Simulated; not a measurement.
Computed results, one entry a study.

```cif
data_bi2te3
_symmetry_space_group_name_H-M 'P 1'
_symmetry_Int_Tables_number 1
_cell_length_a 4.2983
_cell_length_b 4.2983
_cell_length_c 22.5531
_cell_angle_alpha 90.000
_cell_angle_beta 90.000
_cell_angle_gamma 120.000
_cell_volume 360.85
loop_
_atom_site_label
_atom_site_type_symbol
_atom_site_fract_x
_atom_site_fract_y
_atom_site_fract_z
_atom_site_occupancy
Te1 Te 0.33333 0.66667 0.66598 1
Bi2 Bi 0.00000 0.00000 0.58923 1
Te3 Te 0.66667 0.33333 0.50000 1
Bi4 Bi 0.33333 0.66667 0.41077 1
Te5 Te 0.00000 0.00000 0.33402 1
_calc_subject 'Angle-resolved view of monolayer Bi2Te3, strain -2 %'
_calc_method 'DFT, PBEsol, plane-wave PAW, scalar-relativistic; PAW set soft_1'
_calc_program 'unnamed code'
_calc_settings_of_one_run 'cutoff 420 eV, 6×6×1 k-mesh, Fermi-Dirac occupations, smearing width 0.02 eV, photon energies (21.2, 40.8, 900, 1486.7, 9251.7) eV, gaussian fwhm 0.1 eV, lorentzian fwhm at zero 0.2 eV, lorentzian slope 0.03 eV per eV, sample temperature 300 K, light unpolarised, analyser angle 45 deg from the beam (unpolarised) or the polarisation (linear), emission gaussian fwhm 0.2 eV, emission angle 75 deg from the normal, DOS method Gaussian, spectral half width 0.08 eV, supercell matrix ([1, 0, 0], [0, 1, 0], [0, 0, 1]), primitive lattice ([4.29828, 0.0, 0.0], [-2.14914, 3.72242, 0.0], [0.0, 0.0, 22.55309]) Å, paw, PAW set soft 1'
_calc_cost '2 runs, 6.4 s in all on 4 threads of AMD EPYC 9B45 (Zen 5), shared host (the runs of this entry)'
_calc_notes 'The program’s warnings: xc potential rough in thin density. At 1486.7 eV the valence spectrum has its highest listed peaks within 13 eV at 0.3 eV (Te 5p), 1.1 eV (Te 5p), 1.9 eV (Te 5p), 2.3 eV (Te 5p) and 3.1 eV (Te 5p), and the deeper Bi 5d line at 22.5 eV is higher still (without the spin–orbit splitting that a measurement shows). Spin–orbit coupling is left out, which matters for the heavy atoms here. The affinity uses the Kohn–Sham gap, which is too small, so the true affinity is lower and the true ionisation potential usually higher.'
_calc_ionisation_potential '5.36 eV'
_calc_electron_affinity_kohn_sham '4.33 eV'
```

[Logs are printed without paths, hosts, clocks, repeated set-up lines and the standing remarks that a program may print on its own settings, such as how far it seeks lower states.]

[Hosts, paths, dates, database ids (printed as entryN), source tags and the programs' standing remarks are cut or masked in the printed files.]

[Maps of the electrostatic potential energy from the program leave out the sawtooth potential of an applied field or a dipole correction, so their vacuum need not be flat; work functions include it.]
